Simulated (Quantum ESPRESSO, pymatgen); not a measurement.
**TiO2 (Anatase): is the PBE cell converged?**

The experiment: a structure determination of TiO2 (Anatase) (doi:10.1524/zkri.1972.136.3-4.273, 1972; from the Crystallography Open Database) gives coordinates of symmetry I4_1/amd and, in the standard setting, a = 3.7842 Å, c = 9.5146 Å, at 298.15 K. Of 3 other database entries left by a screen for date, conditions and known doubts (one for each paper, copies merged, outliers from papers on other subjects dropped), 3 agree within 0.3 % on the edges; their volumes differ by 0.0 to +0.1 %. The database also has entries of this formula in P4_2/mnm, Pbca and Pbcn, which weren't examined. The runs start from another database entry of the same phase, one of these (a = 3.7850 Å, c = 9.5196 Å). The calculations give a static lattice, without the thermal and zero-point expansion that the measured cell holds, so a cell somewhat smaller than measured can be the better one. Before PBE is judged against this, how far do numerical settings move its result?

Program: Quantum ESPRESSO 7.5. Level of theory: plane-wave DFT, scalar-relativistic, without spin-orbit coupling; levels PBE, program as each step says. Results are calculated unless marked as measured.

### 1. Starting point

It takes space group I4_1/amd (No. 141, tetragonal). The conventional cell has a = 3.785 Å, b = 3.785 Å, c = 9.520 Å, α = 90.00°, β = 90.00°, γ = 90.00°. Nearest to Ti lie 6 O at 1.93 to 2.00 Å. Nearest to O lie 3 Ti at 1.93 to 2.00 Å. Farther neighbours and most contacts between anions are not listed.

Coordinates:

```cif
data_structure
_symmetry_space_group_name_H-M 'P 1'
_symmetry_Int_Tables_number 1
_cell_length_a 5.4607
_cell_length_b 5.4607
_cell_length_c 5.4607
_cell_angle_alpha 139.445
_cell_angle_beta 139.445
_cell_angle_gamma 58.697
_cell_volume 68.19
loop_
_atom_site_label
_atom_site_type_symbol
_atom_site_fract_x
_atom_site_fract_y
_atom_site_fract_z
_atom_site_occupancy
Ti1 Ti 0.00000 0.00000 0.00000 1
Ti2 Ti 0.75000 0.25000 0.50000 1
O3 O 0.21017 0.21017 0.00000 1
O4 O 0.96017 0.46017 0.50000 1
O5 O 0.53983 0.03983 0.50000 1
O6 O 0.78983 0.78983 0.00000 1
```

### 2. PBE, the base run (Quantum ESPRESSO, GBRV 1.5 ultrasoft)

The work starts with PBE at the base settings of this series. The cutoff is 544 eV.

pw.in

```
&control
  calculation = 'vc-relax'
  pseudo_dir = './'
  outdir = './tmp'
  disk_io = 'none'
  tstress = .true.
  tprnfor = .true.
  forc_conv_thr = 3.89e-04
  etot_conv_thr = 1.0e-4
  nstep = 60
/
&system
  ibrav = 0
  nat = 6
  ntyp = 2
  ecutwfc = 40
  ecutrho = 240
  occupations = 'smearing'
  smearing = 'fd'
  degauss = 0.00367
/
&electrons
  conv_thr = 3.0e-08
  mixing_beta = 0.4
  electron_maxstep = 120
/
&ions
/
&cell
  press_conv_thr = 0.15
/
ATOMIC_SPECIES
  Ti 47.867 ti_pbe_v1.4.uspp.F.UPF
  O 15.999 o_pbe_v1.2.uspp.F.UPF
CELL_PARAMETERS angstrom
  -1.89250000 1.89250000 4.75980000
  1.89250000 -1.89250000 4.75980000
  1.89250000 1.89250000 -4.75980000
ATOMIC_POSITIONS crystal
  Ti 0.00000000 0.00000000 0.00000000
  Ti 0.75000000 0.25000000 0.50000000
  O 0.21017000 0.21017000 0.00000000
  O 0.96017000 0.46017000 0.50000000
  O 0.53983000 0.03983000 0.50000000
  O 0.78983000 0.78983000 0.00000000
K_POINTS automatic
  10 10 10 0 0 0
```

Started as:

```sh
$ OMP_NUM_THREADS=1 mpirun -n 8 pw.x -nk 8 -in pw.in > pw.x.log
```

The log of the run:

```text
Program PWSCF v.7.5 starts

     This program is part of the open-source Quantum ESPRESSO suite
     for quantum simulation of materials; please cite
         "P. Giannozzi et al., J. Phys.:Condens. Matter 21 395502 (2009);
         "P. Giannozzi et al., J. Phys.:Condens. Matter 29 465901 (2017);
         "P. Giannozzi et al., J. Chem. Phys. 152 154105 (2020);
          URL
     in publications or presentations arising from this work. More details at

     Parallel version (MPI & OpenMP), running on       8 processor cores
     Number of MPI processes:                 8
     Threads/MPI process:                     1

     MPI processes distributed on     1 nodes
     205864 MiB available memory on the printing compute node when the environment starts

     Current dimensions of program PWSCF are:
     Max number of different atomic species (ntypx) = 10
     Max number of k-points (npk) =  40000
     Max angular momentum in pseudopotentials (lmaxx) =  4
     Message from routine setup:
     using ibrav=0 with symmetry is DISCOURAGED, use correct ibrav instead

     K-points division:     npool     =       8
     Subspace diagonalization in iterative solution of the eigenvalue problem:
     a serial algorithm will be used

     G-vector sticks info
     --------------------
     sticks:   dense  smooth     PW     G-vecs:    dense   smooth      PW
     Sum        1745    1161    425                28957    15761    3509

     Using Slab Decomposition

     bravais-lattice index     =            0
     lattice parameter (alat)  =      10.3192  a.u.
     unit-cell volume          =     460.1687 (a.u.)^3
     number of atoms/cell      =            6
     number of atomic types    =            2
     number of electrons       =        48.00
     number of Kohn-Sham states=           29
     kinetic-energy cutoff     =      40.0000  Ry
     charge density cutoff     =     240.0000  Ry
     scf convergence threshold =      3.0E-08
     mixing beta               =       0.4000
     number of iterations used =            8  plain     mixing
     energy convergence thresh.=      1.0E-04
     force convergence thresh. =      3.9E-04
     press convergence thresh. =      1.5E-01
     Exchange-correlation= SLA  PW   PBE  PBE
                           (   1   4   3   4   0   0   0)
     nstep                     =           60

     celldm(1)=  10.319152  celldm(2)=   0.000000  celldm(3)=   0.000000
     celldm(4)=   0.000000  celldm(5)=   0.000000  celldm(6)=   0.000000

     crystal axes: (cart. coord. in units of alat)
               a(1) = (  -0.346570   0.346570   0.871653 )
               a(2) = (   0.346570  -0.346570   0.871653 )
               a(3) = (   0.346570   0.346570  -0.871653 )

     reciprocal axes: (cart. coord. in units 2 pi/alat)
               b(1) = (  0.000000  1.442711  0.573623 )
               b(2) = (  1.442711  0.000000  0.573623 )
               b(3) = (  1.442711  1.442711  0.000000 )

     PseudoPot. # 1 for Ti read from file:
     ./ti_pbe_v1.4.uspp.F.UPF
     Pseudo is Ultrasoft + core correction, Zval = 12.0
     Generated by new atomic code, or converted to UPF format
     Using radial grid of  851 points,  6 beta functions with:
                l(1) =   0
                l(2) =   0
                l(3) =   1
                l(4) =   1
                l(5) =   2
                l(6) =   2
     Q(r) pseudized with  6 coefficients,  rinner =    1.000   1.000   1.000
                                                       1.000   1.000

     PseudoPot. # 2 for O  read from file:
     ./o_pbe_v1.2.uspp.F.UPF
     Pseudo is Ultrasoft + core correction, Zval =  6.0
     Generated by new atomic code, or converted to UPF format
     Using radial grid of  737 points,  5 beta functions with:
                l(1) =   0
                l(2) =   0
                l(3) =   1
                l(4) =   1
[...]
Q(r) pseudized with  8 coefficients,  rinner =    0.900   0.900   0.900
                                                       0.900   0.900

     atomic species   valence    mass     pseudopotential
     Ti               12.00    47.86700     Ti( 1.00)
     O                 6.00    15.99900     O ( 1.00)

     16 Sym. Ops., with inversion, found ( 8 have fractional translation)

   Cartesian axes

     site n.     atom                  positions (alat units)
         1        Ti     tau(   1) = (   0.0000000   0.0000000   0.0000000  )
         2        Ti     tau(   2) = (   0.0000000   0.3465698   0.4358264  )
         3        O      tau(   3) = (  -0.0000000   0.0000000   0.3663906  )
         4        O      tau(   4) = (   0.0000000   0.3465698   0.8022170  )
         5        O      tau(   5) = (   0.0000000   0.3465698   0.0694359  )
         6        O      tau(   6) = (   0.0000000  -0.0000000   1.3769152  )

     number of k points=   102  Fermi-Dirac smearing, width (Ry)=  0.0037
     [... k-point list left out ...]

     Dense  grid:    28957 G-vectors     FFT dimensions: (  60,  60,  54)

     Smooth grid:    15761 G-vectors     FFT dimensions: (  48,  48,  48)

     Estimated max dynamical RAM per process >      57.26 MB

     Estimated total dynamical RAM >     408.60 MB

     Check: negative core charge=   -0.000008

[...]
b(3) = (  1.436122  1.436122  0.000000 )

     PseudoPot. # 1 for Ti read from file:
     ./ti_pbe_v1.4.uspp.F.UPF
     Pseudo is Ultrasoft + core correction, Zval = 12.0
     Generated by new atomic code, or converted to UPF format
     Using radial grid of  851 points,  6 beta functions with:
[...]
Q(r) pseudized with  6 coefficients,  rinner =    1.000   1.000   1.000
                                                       1.000   1.000

     PseudoPot. # 2 for O  read from file:
     ./o_pbe_v1.2.uspp.F.UPF
     Pseudo is Ultrasoft + core correction, Zval =  6.0
     Generated by new atomic code, or converted to UPF format
     Using radial grid of  737 points,  5 beta functions with:
                l(1) =   0
                l(2) =   0
                l(3) =   1
                l(4) =   1
                l(5) =   2
     Q(r) pseudized with  8 coefficients,  rinner =    0.900   0.900   0.900
                                                       0.900   0.900

     atomic species   valence    mass     pseudopotential
     Ti               12.00    47.86700     Ti( 1.00)
     O                 6.00    15.99900     O ( 1.00)

     16 Sym. Ops., with inversion, found ( 8 have fractional translation)

   Cartesian axes

     site n.     atom                  positions (alat units)
         1        Ti     tau(   1) = (  -0.0000000  -0.0000000  -0.0000000  )
         2        Ti     tau(   2) = (   0.0000000   0.3481599   0.4438026  )
         3        O      tau(   3) = (  -0.0000000   0.0000000   0.3667922  )
         4        O      tau(   4) = (  -0.0000000   0.3481599   0.8105948  )
         5        O      tau(   5) = (   0.0000000   0.3481599   0.0770104  )
         6        O      tau(   6) = (  -0.0000000   0.0000000   1.4084182  )

     number of k points=   102  Fermi-Dirac smearing, width (Ry)=  0.0037
     [... k-point list left out ...]

     Dense  grid:    29693 G-vectors     FFT dimensions: (  60,  60,  54)

     Smooth grid:    16145 G-vectors     FFT dimensions: (  48,  48,  48)

     Estimated max dynamical RAM per process >      58.72 MB

     Estimated total dynamical RAM >     419.03 MB

     Check: negative core charge=   -0.000008

     Initial potential from superposition of free atoms

     starting charge      45.9999, renormalised to      48.0000

[...]
Starting wfcs are   36 randomized atomic wfcs

[...]
per-process dynamical memory:    49.9 Mb

     Self-consistent Calculation

[...]
c_bands:  1 eigenvalues not converged
     c_bands:  1 eigenvalues not converged
[...]
total energy              =    -368.46466753 Ry
[...]
iteration # 11     ecut=    40.00 Ry     beta= 0.40
     Davidson diagonalization with overlap
     ethr =  8.57E-09,  avg # of iterations =  2.6

[...]
total cpu time spent up to now is      281.6 secs

     total energy              =    -368.46466764 Ry
     estimated scf accuracy    <       0.00000075 Ry

     iteration # 12     ecut=    40.00 Ry     beta= 0.40
     Davidson diagonalization with overlap
     ethr =  1.56E-09,  avg # of iterations =  4.0

[...]
total cpu time spent up to now is      285.0 secs

     total energy              =    -368.46466789 Ry
     estimated scf accuracy    <       0.00000008 Ry

     iteration # 13     ecut=    40.00 Ry     beta= 0.40
     Davidson diagonalization with overlap
     ethr =  1.77E-10,  avg # of iterations =  1.6

     negative rho (up, down):  2.443E-03 0.000E+00

     total cpu time spent up to now is      287.6 secs

     total energy              =    -368.46466788 Ry
     estimated scf accuracy    <       0.00000002 Ry

     iteration # 14     ecut=    40.00 Ry     beta= 0.40
     Davidson diagonalization with overlap
     ethr =  4.74E-11,  avg # of iterations =  3.3

     negative rho (up, down):  2.443E-03 0.000E+00

     total cpu time spent up to now is      290.7 secs

     total energy              =    -368.46466789 Ry
     estimated scf accuracy    <          1.9E-09 Ry

     iteration # 15     ecut=    40.00 Ry     beta= 0.40
     Davidson diagonalization with overlap
     ethr =  3.87E-12,  avg # of iterations =  2.3

     negative rho (up, down):  2.443E-03 0.000E+00

     total cpu time spent up to now is      293.4 secs

     End of self-consistent calculation
     [... eigenvalues left out ...]
     the Fermi energy is     8.1012 ev

!    total energy              =    -368.46466789 Ry
     estimated scf accuracy    <          5.2E-11 Ry
     smearing contrib. (-TS)   =      -0.00000000 Ry
     internal energy E=F+TS    =    -368.46466789 Ry

     The total energy is F=E-TS. E is the sum of the following terms:
     one-electron contribution =    -164.25226926 Ry
     hartree contribution      =     102.73631404 Ry
     xc contribution           =     -65.23178097 Ry
     ewald contribution        =    -241.71693170 Ry

     convergence has been achieved in  15 iterations

     negative rho (up, down):  2.443E-03 0.000E+00

     Forces acting on atoms (cartesian axes, Ry/au):

[...]
atom    2 type  1   force =    -0.00000000    0.00000000   -0.00000000
     atom    3 type  2   force =    -0.00000000    0.00000000    0.00002028
     atom    4 type  2   force =     0.00000000   -0.00000000    0.00002028
     atom    5 type  2   force =     0.00000000    0.00000000   -0.00002028
     atom    6 type  2   force =     0.00000000    0.00000000   -0.00002028

     Total force =     0.000041     Total SCF correction =     0.000002

     Computing stress (Cartesian axis) and pressure

     negative rho (up, down):  2.443E-03 0.000E+00
          total   stress  (Ry/bohr**3)                   (kbar)     P=        0.52
   0.00000258   0.00000000  -0.00000000            0.38        0.00       -0.00
  -0.00000000   0.00000258  -0.00000000           -0.00        0.38       -0.00
   0.00000000   0.00000000   0.00000539            0.00        0.00        0.79

     Message from routine punch:
     Nothing written, as per user request (disk_io='none')

     [... timings left out ...]
=------------------------------------------------------------------------------=
   JOB DONE.
=------------------------------------------------------------------------------=
```

Elapsed: 4.9 min, on 8 MPI ranks of Arm Neoverse V1, shared host; peak memory 0.83 GiB.

Relaxation path:

| step | energy less that of the first step (eV) | largest force (eV/Å) | volume (Å³) |
| --- | --- | --- | --- |
| 1 | 0.0000 | 0.1903 | 68.19 |
| 2 | -0.0234 | 0.2046 | 69.71 |
| 3 | -0.0265 | 0.1234 | 69.73 |
| 4 | -0.0288 | 0.0308 | 69.79 |
| 5 | -0.0303 | 0.0083 | 69.86 |
| 6 | -0.0315 | 0.0220 | 69.92 |
| 7 | -0.0329 | 0.0242 | 69.99 |
| 8 | -0.0337 | 0.0111 | 70.08 |
| 9 | -0.0337 | 0.0034 | 70.08 |
| 10 | -0.0337 | 0.0003 | 70.08 |
| 11 | -0.0349 | 0.0005 | 70.08 |

| conventional cell, symmetrised | before | after | change |
| --- | --- | --- | --- |
| a (Å) | 3.785 | 3.802 | +0.5 % |
| b (Å) | 3.785 | 3.802 | +0.5 % |
| c (Å) | 9.520 | 9.694 | +1.8 % |
| volume (Å³/atom) | 11.36 | 11.68 | +2.8 % |

The atoms that moved most (Å, as changes of fractional coordinates times the final cell):

| atom | dx | dy | dz | length |
| --- | --- | --- | --- | --- |
| O3 | 0.000 | 0.000 | -0.034 | 0.034 |
| O4 | 0.000 | 0.000 | -0.034 | 0.034 |
| O5 | 0.000 | 0.000 | 0.034 | 0.034 |
| O6 | 0.000 | 0.000 | 0.034 | 0.034 |

Final coordinates:

```cif
data_structure
_symmetry_space_group_name_H-M 'P 1'
_symmetry_Int_Tables_number 1
_cell_length_a 5.5427
_cell_length_b 5.5427
_cell_length_c 5.5427
_cell_angle_alpha 139.880
_cell_angle_beta 139.880
_cell_angle_gamma 58.036
_cell_volume 70.08
loop_
_atom_site_label
_atom_site_type_symbol
_atom_site_fract_x
_atom_site_fract_y
_atom_site_fract_z
_atom_site_occupancy
Ti1 Ti 0.00000 0.00000 0.00000 1
Ti2 Ti 0.75000 0.25000 0.50000 1
O3 O 0.20662 0.20662 0.00000 1
O4 O 0.95662 0.45662 0.50000 1
O5 O 0.54338 0.04338 0.50000 1
O6 O 0.79338 0.79338 0.00000 1
```

Quantum ESPRESSO ends a cell relaxation with one calculation on a basis chosen anew, whose energy isn't comparable with those of the walk. The program keeps the symmetry of the start, so no distortion to lower symmetry was tested.

Conventional cell: a = 3.8024 Å (+0.48 %), c = 9.6938 Å (+1.88 %); volume 11.679 Å³ an atom.

PBE: volume error +2.9 %.

### 3. PBE, cutoff 735 eV

This run takes the base input with another plane-wave cutoff, for wavefunctions and density alike. Stress converges more slowly with the basis than energy does, so cells feel a low cutoff first.

Changes to pw.in since step 2:

```diff
@@ -15,4 +15,4 @@
   ntyp = 2
-  ecutwfc = 40
-  ecutrho = 240
+  ecutwfc = 54
+  ecutrho = 324
   occupations = 'smearing'
```

The log of the run:

```text
[banner, memory and clock lines left out]
Program PWSCF v.7.5 starts

          URL

     Message from routine setup:
     using ibrav=0 with symmetry is DISCOURAGED, use correct ibrav instead

     G-vector sticks info

     bravais-lattice index     =            0
     lattice parameter (alat)  =      10.3192  a.u.
     unit-cell volume          =     460.1687 (a.u.)^3
     number of atoms/cell      =            6
[...]
Computing stress (Cartesian axis) and pressure

     negative rho (up, down):  2.488E-03 0.000E+00
          total   stress  (Ry/bohr**3)                   (kbar)     P=        0.17
[...]
-0.00000000   0.00000096  -0.00000000           -0.00        0.14       -0.00
  -0.00000000  -0.00000000   0.00000161           -0.00       -0.00        0.24

     Message from routine punch:
     Nothing written, as per user request (disk_io='none')

     [... timings left out ...]
[key lines of the parts left out:]
!    total energy              =    -368.46705283 Ry
the Fermi energy is     8.1173 ev
convergence has been achieved in  15 iterations
```

Run time: 7.3 min. Hardware: 8 MPI ranks; peak memory 1 GiB.

Conventional cell: a = 3.8013 Å (+0.45 %), c = 9.6903 Å (+1.85 %); volume 11.669 Å³ an atom.

PBE, cutoff 735 eV: volume error +2.8 %, against +2.9 % for PBE; the edges move by 0.04 % at most.

(Continued in part 2 of 2.)

[Logs are printed without paths, hosts, clocks, repeated set-up lines and the standing remarks that a program may print on its own settings, such as how far it seeks lower states.]

[Hosts, paths, dates, database ids (printed as entryN), source tags and the programs' standing remarks are cut or masked in the printed files.]

[Quantum ESPRESSO's closing line is left out.]
